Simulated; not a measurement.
# Formation energy and levels of the antisite K_Pd in K2PdCl4 (P4/mmm)

Aim: at which Fermi levels does K_Pd in K2PdCl4 (P4/mmm) change its charge? The model is a cell of 56 host atoms with 1 Pd taken out and 1 K put in.

Calculated with an electronic-structure code; place-levels on PBEsol runs: charge-transition levels and formation energies with image-charge correction and potential alignment at the atomic sites.

## (1) Set-up

The cell holds 56 atoms: 17 K, 7 Pd and 32 Cl. Its edges and angles: a = 9.890 Å, b = 9.890 Å, c = 16.353 Å, α = 90.0°, β = 90.0°, γ = 90.0°. It derives from K2PdCl4 (space group P4/mmm). Nearest the centre at fractional (0.500, 0.500, 0.500): K34 at 0.00 Å, Cl38 at 2.29 Å, Cl42 at 2.29 Å, Cl39 at 2.29 Å, Cl36 at 2.29 Å, K16 at 4.05 Å, K30 at 4.05 Å, K31 at 4.05 Å.

Coordinates:

```xyz
56
Lattice="6.9936 6.9936 0.0000 -6.9936 6.9936 0.0000 0.0000 0.0000 16.3525" Properties=species:S:1:pos:R:3 pbc="T T T"
K    -3.4968    6.9936    2.0441
K     3.4968    6.9936    2.0441
K     0.0000    3.4968    2.0441
K     0.0000   10.4904    2.0441
Pd    0.0000    0.0000    0.0000
Pd    0.0000    6.9936    0.0000
Cl   -5.3717    5.3717    0.0000
Cl    1.6219    5.3717    0.0000
Cl    1.6219    1.6219    0.0000
Cl    1.6219    8.6155    0.0000
Cl   -1.6219    5.3717    0.0000
Cl    5.3717    5.3717    0.0000
Cl   -1.6219    1.6219    0.0000
Cl   -1.6219    8.6155    0.0000
K    -3.4968    6.9936    6.1322
K     3.4968    6.9936    6.1322
K     0.0000    3.4968    6.1322
K     0.0000   10.4904    6.1322
Pd    0.0000    0.0000    4.0881
Pd    0.0000    6.9936    4.0881
Cl   -5.3717    5.3717    4.0881
Cl    1.6219    5.3717    4.0881
Cl    1.6219    1.6219    4.0881
Cl    1.6219    8.6155    4.0881
Cl   -1.6219    5.3717    4.0881
Cl    5.3717    5.3717    4.0881
Cl   -1.6219    1.6219    4.0881
Cl   -1.6219    8.6155    4.0881
K    -3.4968    6.9936   10.2203
K     3.4968    6.9936   10.2203
K     0.0000    3.4968   10.2203
K     0.0000   10.4904   10.2203
Pd    0.0000    0.0000    8.1763
K     0.0000    6.9936    8.1763
Cl   -5.3717    5.3717    8.1763
Cl    1.6219    5.3717    8.1763
Cl    1.6219    1.6219    8.1763
Cl    1.6219    8.6155    8.1763
Cl   -1.6219    5.3717    8.1763
Cl    5.3717    5.3717    8.1763
Cl   -1.6219    1.6219    8.1763
Cl   -1.6219    8.6155    8.1763
K    -3.4968    6.9936   14.3084
K     3.4968    6.9936   14.3084
K     0.0000    3.4968   14.3084
K     0.0000   10.4904   14.3084
Pd    0.0000    0.0000   12.2644
Pd    0.0000    6.9936   12.2644
Cl   -5.3717    5.3717   12.2644
Cl    1.6219    5.3717   12.2644
Cl    1.6219    1.6219   12.2644
Cl    1.6219    8.6155   12.2644
Cl   -1.6219    5.3717   12.2644
Cl    5.3717    5.3717   12.2644
Cl   -1.6219    1.6219   12.2644
Cl   -1.6219    8.6155   12.2644
```

Screening for the image-charge correction: ε∞ = (2.99, 2.99, 2.47), ε0 = (5.62, 5.62, 4.55), from a response run on this crystal (DFPT, PBEsol) at that run's own cell.

The cell's shortest repeat is 9.9 Å.

## (2) What was run first

A transition level is the Fermi level at which two charge states cost the same, so each charge needs its own total energy, at its own relaxed structure.

Random displacements of about 0.05 Å break the site symmetry at the start, so that the relaxation can reach a distorted minimum if there is one. Forces are taken at one point at (¼, ¼, ¼). The cell holds 1 electron more than the neutral one, with a uniform background that keeps it neutral on the whole.

The sampling was tested on the host first: at the k-points planned (1x1x1 shifted 0.25 0.25 0.25) its energy lies 0.000 eV an atom from the dense-mesh value, under the bound of 0.02 eV set for this test; that bounds the host's error, not the defect's.

One state's input; the others differ in charge, spin, start and seed, and in occupations where the table says so.

The input, qm1.relax/input.yaml:

```yaml
crystal:
  lattice:
    - [6.99361511, 6.99361511, 0.0]
    - [-6.99361511, 6.99361511, 0.0]
    - [0.0, 0.0, 4.08812543]
  atoms:
    - { symbol: K, position: [0.25, 0.75, 0.5] }
    - { symbol: K, position: [0.75, 0.25, 0.5] }
    - { symbol: K, position: [0.25, 0.25, 0.5] }
    - { symbol: K, position: [0.75, 0.75, 0.5] }
    - { symbol: Pd, position: [0.0, 0.0, 0.0] }
    - { symbol: Pd, position: [0.5, 0.5, 0.0] }
    - { symbol: Cl, position: [0.0, 0.76809166, 0.0] }
    - { symbol: Cl, position: [0.5, 0.26809166, 0.0] }
    - { symbol: Cl, position: [0.23190834, 0.0, 0.0] }
    - { symbol: Cl, position: [0.73190834, 0.5, 0.0] }
    - { symbol: Cl, position: [0.26809166, 0.5, 0.0] }
    - { symbol: Cl, position: [0.76809166, 0.0, 0.0] }
    - { symbol: Cl, position: [0.0, 0.23190834, 0.0] }
    - { symbol: Cl, position: [0.5, 0.73190834, 0.0] }
  supercell: [1, 1, 4]
  defects: [{ substitution: { at: 33, symbol: K } }]
total_charge: -1
basis:
  ecutwfc: 420
  xc_grid: 2
hamiltonian:
  xc: pbesol
kpoints:
  mp_grid: { grid: [1, 1, 1], shift: [0.25, 0.25, 0.25] }
scf:
  occupations: { method: fixed }
  max_iter: 100
output:
  forces: true
  charged_corrections: { epsilon: [2.99, 2.99, 2.47], static_epsilon: [5.62, 5.62, 4.55] }
relax:
  f_tol: 0.02
  max_steps: 80
  random_displacement: { amplitude: 0.05, seed: 6688 }
checkpoint:
  write: "../qm1.relax.run"
  compress: false
  write_wavefunctions: true
  write_every: 100000
```

The run is started by

```bash
dft run input.yaml --threads 4 --pin off --max-ram 7536MiB --backend cpu --events-out ev --progress --plain --runs-dir out
```

The relaxed structure is kept and the sampling changed to a 2×2×2 shifted mesh.

The run of this state that the levels use, under PBEsol:

The input, qm1.point/input.yaml:

```yaml
crystal:
  checkpoint: "../qm1.relax.run"
  host: checkpoint
total_charge: -1
basis:
  ecutwfc: 420
  xc_grid: 2
hamiltonian:
  xc: pbesol
kpoints:
  mp_grid: { grid: [2, 2, 2], shift: [0.5, 0.5, 0.5] }
scf:
  occupations: { method: fermi_dirac, width: 0.01 }
  max_iter: 100
output:
  forces: true
  eigenvalues: true
  charged_corrections:
    epsilon: [2.99, 2.99, 2.47]
    static_epsilon: [5.62, 5.62, 4.55]
    defect_position: [0.5, 0.5, 0.5]
  eigenstates: { localisation: true }
  populations: true
  band_densities: [{ bands: [v1, v1] }, { bands: [c1, c1] }]
  write_density: true
  write_potential: true
  volumetric_format: npy
checkpoint:
  read: "../qm1.relax.run"
  write: "../qm1.point.run"
  compress: false
  write_wavefunctions: false
  write_every: 100000
```

Relaxations under PBEsol at one point at (¼, ¼, ¼); times on 4 threads of Arm Neoverse V2, shared host:

```tsv
charge	moment (μB)	occupations	outcome	steps	largest displacement against the far atoms (Å)	time
−1	0	fixed	converged	10	0.90	4.4 min
0	1	fixed	not converged	2	-	8.2 min
0	1	fermi-dirac	converged	11	0.87	17 min
```

Single points under PBEsol at a 2×2×2 shifted mesh; times on 4 threads of Arm Neoverse V2, shared host:

```tsv
charge	moment (μB)	occupations	outcome	time
−1	0	fermi-dirac	converged	2.5 min
0	1	fermi-dirac	converged	9.2 min
```

Distances (Å) from K34 to the nearest atoms after relaxation with PBEsol:

```tsv
charge	moment (μB)	1.	2.	3.	4.	5.	6.
−1	0	Cl 2.87	Cl 2.87	Cl 2.87	Cl 2.87	Pd 3.28	K 3.72
0	1	Cl 2.88	Cl 2.88	Cl 2.88	Cl 2.88	Pd 3.29	K 3.72
```

## (3) Levels against the band edges, PBEsol

A charged cell interacts with its images and the background, and its potential has another zero than the host's. place-levels removes the first by a point-charge model, screened by the static dielectric constant since the ions have relaxed around the charge, and the second by comparing potentials at atoms far from the defect.

The host is a run of the defect-free crystal in the same cutoffs, grids and k-points, so that basis and sampling errors cancel in part in the differences. Its band edges come from a run of the primitive cell that searches the zone for them. The host is run in a cell of 14 atoms on a matching mesh. Chemical potentials are energies per atom of Pd (fcc) and K (bcc), run with the same functional and cutoff.

The input, levels.point.yaml:

```yaml
host:
  run: host.point.run
  levels_from: { run: edges.point.run }
states: [qm1.point.run, q0_M1.point.run]
geometry_from:
  qm1.point.run: qm1.relax.run
  q0_M1.point.run: q0_M1.relax_smeared.run
  host.point.run: host.relax.run
chemical_potentials:
  Pd:
    energy: -6906.641786
    dataset: "<sha256 of the dataset>"
  K:
    energy: -1516.029766
    dataset: <sha256 of the dataset>
epsilon: [2.99, 2.99, 2.47]
static_epsilon: [5.62, 5.62, 4.55]
vertical:
  - { from: qm1.point.run, to: qm1.point_neutral.run }
```

The run is started by

```bash
dft place-levels levels.point.yaml -- --threads 4 --pin off --max-ram 7536MiB
```

Numbers of over 12 decimals in the logs are rounded to 6 here.

The log of the run:

```text
[... repeated set-up lines and file paths are left out, and long positions are rounded to six places ...]
(0/-1) 0.114 eV above the valence edge, 1.417 eV under the conduction edge
formation energy of charge 0: -0.491 eV with the Fermi level at the valence edge
formation energy of charge -1: -0.376 eV with the Fermi level at the valence edge
vertical -1 to 0: no energy, since no alignment is typed
  the change from vertical[0].from (qm1.point.run) to vertical[0].to (qm1.point_neutral.run): by its potential at epsilon [2.99, 2.99, 2.47] it stands at 0.000 1.000 0.450, with an rms radius of about 5.4 Å (2.8 2.8 3.8 Å across the planes of the cell's [...]
  edges by pbesol of host.levels_from (edges.point.run), its mesh sampled to repeats of 27.97 Å (the valence edge +0.033 eV and the conduction edge -0.238 eV from those of the host's own run), gap 1.531 eV; the host is sampled to repeats of 27.97 Å
  the defect's cells are sampled to repeats of 27.97 Å, like sampling
  charge 0: +0.000 eV for its dipole among its images, +0.000 omitted
  states[1] (q0_M1.point.run): levels filled in part (TS 0.018 eV): its energy is of no whole electron's
  charge -1: -108139.7470 eV with its correction of +0.248 eV, at epsilon [5.62, 5.62, 4.55], aligned at sites: +0.0368 eV, mean over 33 atomic sites at or beyond 4.95 Å from the defect at [0.5000, 0.5000, 0.5000], with +0.083450 for the charge's moments and [...]
  of states[1] (q0_M1.point.run): its alignment with the host at atomic sites is doubtful: the mean over the far sites moves by +0.0546 eV from their farther parts to their nearer, more than 0.05 eV. [...]
  of states[0] (qm1.point.run): it parts from the run at its places by a charge that spreads by about 2.8 Å along one vector (1.7 Å or more is wide), by its potential at epsilon [2.99, 2.99, 2.47], taken for that of held ions (one typed too small widens it), [...]
  of vertical[0].from (qm1.point.run): it parts from the run at its places by a charge that spreads by about 2.8 Å along one vector (1.7 Å or more is wide), by its potential at epsilon [2.99, 2.99, 2.47], taken for that of held ions (one typed too small [...]
  vertical[0].to (qm1.point_neutral.run): levels filled in part (TS 0.018 eV): its energy is of no whole electron's
```

It took 0.23 s on 4 threads of Arm Neoverse V2, shared host.

Levels between the charges placed, in eV above the valence top:

```tsv
	gap (eV)	(0/−1)
PBEsol	1.53	0.11
```

Corrections by state:

```tsv
charge	moment (μB)	image terms and alignment (eV)	band filling (eV)	ε used	over the lowest of its charge, as the program ranks them, band filling apart (eV)
0	1.0	0.000	-	-	0.000
−1	0.0	0.248	-	principal values (4.55, 5.62, 5.62)	0.000
```

The charged structures listed were also run neutral, and place-levels reads from each pair, by the potential or the spins, how wide the charge is by which they differ; that can be the carrier of either run.

```tsv
charge	rms radius (Å)	spread where it is widest against the cell (Å)	wide from (Å)	reading
−1	5.4	2.75	1.71	wide
```

The neutral runs of these pairs need not share the spin of the lowest neutral state, and very wide values only mean spread over the cell.

From the program's caveats on the states, each cut to its opening words:

- charge 0 (1 μB): its alignment with the host at atomic sites is doubtful: the mean over the far sites moves by +0.0546 eV from their farther parts to their nearer, more than [...]
- charge −1: it parts from the run at its places by a charge that spreads by about 2.8 Å along one vector (1.7 Å or more is wide), by its potential at epsilon [2.99, 2.99, [...]
- charge −1: its alignment with the host at atomic sites is doubtful: the mean over the far sites moves by +0.1608 eV from their farther parts to their nearer, more than [...]
- charge −1: the far atoms show a dipole or second moment of the defect's charge, for which the correction takes or leaves out 0.083 eV: further moments aren't read, and [...]

Chemical potentials of the elements' reference phases, run alike. Formation energies (elemental references), with the Fermi level at the valence top and at the conduction bottom (gap 1.53 eV):

```tsv
charge	at valence top (eV)	at conduction bottom (eV)	correction included (eV)
0	-0.49	-0.49	0.00
−1	-0.38	-1.91	0.25
```

```json
{"Fermi level (eV)": "0.00", "lowest formation energy (eV)": "-0.49"}
{"Fermi level (eV)": "0.14", "lowest formation energy (eV)": "-0.52"}
{"Fermi level (eV)": "0.28", "lowest formation energy (eV)": "-0.65"}
{"Fermi level (eV)": "0.42", "lowest formation energy (eV)": "-0.79"}
{"Fermi level (eV)": "0.56", "lowest formation energy (eV)": "-0.93"}
{"Fermi level (eV)": "0.70", "lowest formation energy (eV)": "-1.07"}
{"Fermi level (eV)": "0.84", "lowest formation energy (eV)": "-1.21"}
{"Fermi level (eV)": "0.97", "lowest formation energy (eV)": "-1.35"}
{"Fermi level (eV)": "1.11", "lowest formation energy (eV)": "-1.49"}
{"Fermi level (eV)": "1.25", "lowest formation energy (eV)": "-1.63"}
{"Fermi level (eV)": "1.39", "lowest formation energy (eV)": "-1.77"}
{"Fermi level (eV)": "1.53", "lowest formation energy (eV)": "-1.91"}
```

## (4) Summary of results

| Item | Value |
| --- | --- |
| gap of the host | 1.53 eV (PBEsol) |
| level (0/minus 1) | 0.11 eV above the valence top |
| lowest of the charges placed, just above the valence top (0.02 eV) | 0 |
| lowest of the charges placed, just below the conduction bottom (0.02 eV) | −1 |
| lowest formation energy at mid-gap of the charges run, elemental references | -1.14 eV |

In words: Of the charges placed (−1 and 0), the lowest changes at 0.11 eV (0/−1) above the valence top, in a gap of 1.53 eV. (0/−1) lies nearer to a band edge than the share of the finite-size correction in it (0.25 eV), and that correction holds for a localised charge alone. (0/−1) lies 0.11 eV from a band edge, less than the doubt on such levels. Charges above 0 and below −1 were not placed, so these runs say nothing of levels that involve them. States placed: 0 at 1 μB; −1 at 0 μB. Other spin states or structures, where not listed, weren't placed. At charge −1 and 0 the atom put in ends up to 0.9 Å from its starting place, so the name tells the start alone and the levels can join different sites. The lowest formation energy (elemental references) is negative across the gap, so the defect would form by itself: these chemical potentials lie beyond what competing compounds allow, or the host is unstable against it. The program doubts the alignment of potentials for at least one state, a sign that the cell is small. What this leaves open: PBEsol makes the gap too small and tends to spread out bound carriers; where a gas molecule sets a chemical potential or the host's formation energy, its binding is uncorrected; spin–orbit coupling, which can matter with heavy atoms, is left out.

[Logs are printed without paths, hosts, clocks, repeated set-up lines and the standing remarks that a program may print on its own settings, such as how far it seeks lower states.]

[Hosts, paths, dates, database ids (printed as entryN), source tags and the programs' standing remarks are cut or masked in the printed files.]

[Where a table of states has a column of steps, it counts the stored structures, which are thinned; the runs took as many ionic steps or more.]

[A defect's name tells the site on which it was built; relaxed atoms can leave that site.]

[For some hosts the program warned that the k-mesh of the response run may be too coarse for force constants and the static dielectric constant; such warnings are not shown here.]
